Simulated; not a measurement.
## CaO (Lime, Fm-3m): energy less the reference against strain, fitted and tested on a withheld row

System: CaO (Lime, Fm-3m), 1 O and 1 Ca in the cell. From the study “CaO (Lime, Fm-3m) under uniaxial strain along [110]”.

Method: DFT LDA, scalar-relativistic, plane waves, PAW; PAW set soft_1. Settings shared by all rows: cutoff 420 eV, 8×8×8 k-mesh. The PAW files were made for PBE; the program adapts parts of them to the functional of the run, but their partial waves stay those of PBE, an approximation that was not tested in this session. Only the zone centre was solved, so an instability at another wavevector cannot show here.

Stress is positive in compression; energies are extrapolated to zero smearing, and E0 is that at rest; the edges not held and the atoms are relaxed in each cell.

Results; the value marked ? is withheld:

| strain (%) | energy less the reference (meV/atom) |
| --- | --- |
| -4 | 14.35 |
| -3 | 7.97 |
| -2 | 3.52 |
| -1 | 0.90 |
| 0 | 0.00 |
| 1 | 0.88 |
| 2 | ? |
| 3 | 7.29 |
| 4 | 12.73 |

Choose a law, fit it, and give the withheld energy less the reference (strain = 2 %).

**Law.** Counted from rest, the energy starts with the square of the strain, and a cubic term holds the first anharmonic part. In symbols, E = c2 x² + c3 x³, x in %, with energy less the reference in meV/atom.

**Fit.** Least squares on 7 rows gives c2 = 0.84693 and c3 = -0.012672.

```csv
strain (%),computed,fit,computed − fit
-4,14.35,14.362,-0.012
-3,7.97,7.965,0.005
-2,3.52,3.489,0.031
-1,0.90,0.860,0.040
1,0.88,0.834,0.046
3,7.29,7.280,0.010
4,12.73,12.740,-0.010
```

The cubic term is negative, so stretching costs less than compression of the same size.

**Prediction.** At strain = 2 % the law predicts 3.286 meV/atom. The computed value is 3.31 meV/atom, 0.024 above the prediction. The row lies between fitted rows, so this is an interpolation. The miss is about equal to the rms residual of the fit, 0.027.

Measured cost of this study's runs, whether or not they are used above (LDA, CaO, 2 atoms, k-mesh 8×8×8, cutoff 420 eV), all on 4 threads of Intel Xeon at 2.50GHz (Skylake/Cascade Lake), shared host:

| run | runs | wall time |
| --- | --- | --- |
| cell relaxation | 10 | 3.1 to 24 s each |
| DFPT phonons | 9 | 17 to 25 s each |

[Logs are printed without paths, hosts, clocks, repeated set-up lines and the standing remarks that a program may print on its own settings, such as how far it seeks lower states.]

[Hosts, paths, dates, database ids (printed as entryN), source tags and the programs' standing remarks are cut or masked in the printed files.]
